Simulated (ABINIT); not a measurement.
An input for ABINIT 10.8.3 (Al2O3 (R-3)):

```
acell 3*1.0 Angstrom
rprim 
  2.398800013908 1.384947833785 4.462708699993
  -2.398800013908 1.384947833785 4.462708699993
  0.000000000000 -2.769895667501 4.462708700014
ntypat 2
znucl 13 8
natom 10
typat 1 1 1 1 2 2 2 2 2 2
xred 
  0.000000000000 0.000000000000 0.000000000000
  0.500000000000 0.500000000000 0.500000000000
  0.693198150000 0.693198150000 0.693198150000
  0.306801850000 0.306801850000 0.306801850000
  0.396037710000 0.107972520000 0.720361470000
  0.892027480000 0.279638530000 0.603962290000
  0.279638530000 0.603962290000 0.892027480000
  0.720361470000 0.396037710000 0.107972520000
  0.107972520000 0.720361470000 0.396037710000
  0.603962290000 0.892027480000 0.279638530000
pp_dirpath "pseudos"
pseudos "Al.upf, O.upf"
ecut 36
ngkpt 2 2 2
nshiftk 1
shiftk 0 0 0
kptopt 1
chksymbreak 0
istwfk *1
occopt 1
irdwfk 1
optdriver 3
nband 47
ecuteps 4.5
inclvkb 2
awtr 1
symchi 1
gwcomp 1
gwencomp 3
indata_prefix "in"
outdata_prefix "out"
tmpdata_prefix "tmp"
```

```sh
OMP_NUM_THREADS=1 mpirun -n 4 abinit run.abi > log
```

Q: Estimate wall time and host memory on 4 MPI ranks of Arm Neoverse N1, shared host.

It took 41 s; on shared hardware allow 21 s to 82 s. Peak host memory was 1.1 GiB.

[Paths, hosts, dates, memory and timing lines, banners, echoed tables and standing remarks are left out of the program output.]

[Logs are printed without paths, hosts, clocks, repeated set-up lines and the standing remarks that a program may print on its own settings, such as how far it seeks lower states.]

[Runs of the session that timed out or met a known fault of the program may be left out.]

[Hosts, paths, dates, database ids (printed as entryN), source tags and the programs' standing remarks are cut or masked in the printed files.]

[G0W0 gaps are taken among the corrected bands and points alone; a level outside them can change the order at an edge.]

[Where the unnamed code stands beside ABINIT at settings called matched, ABINIT's density can come from a denser mesh and the files from another edition; pairs whose starting gaps differed by over 0.03 eV were left out, so agreement reads better than it is.]
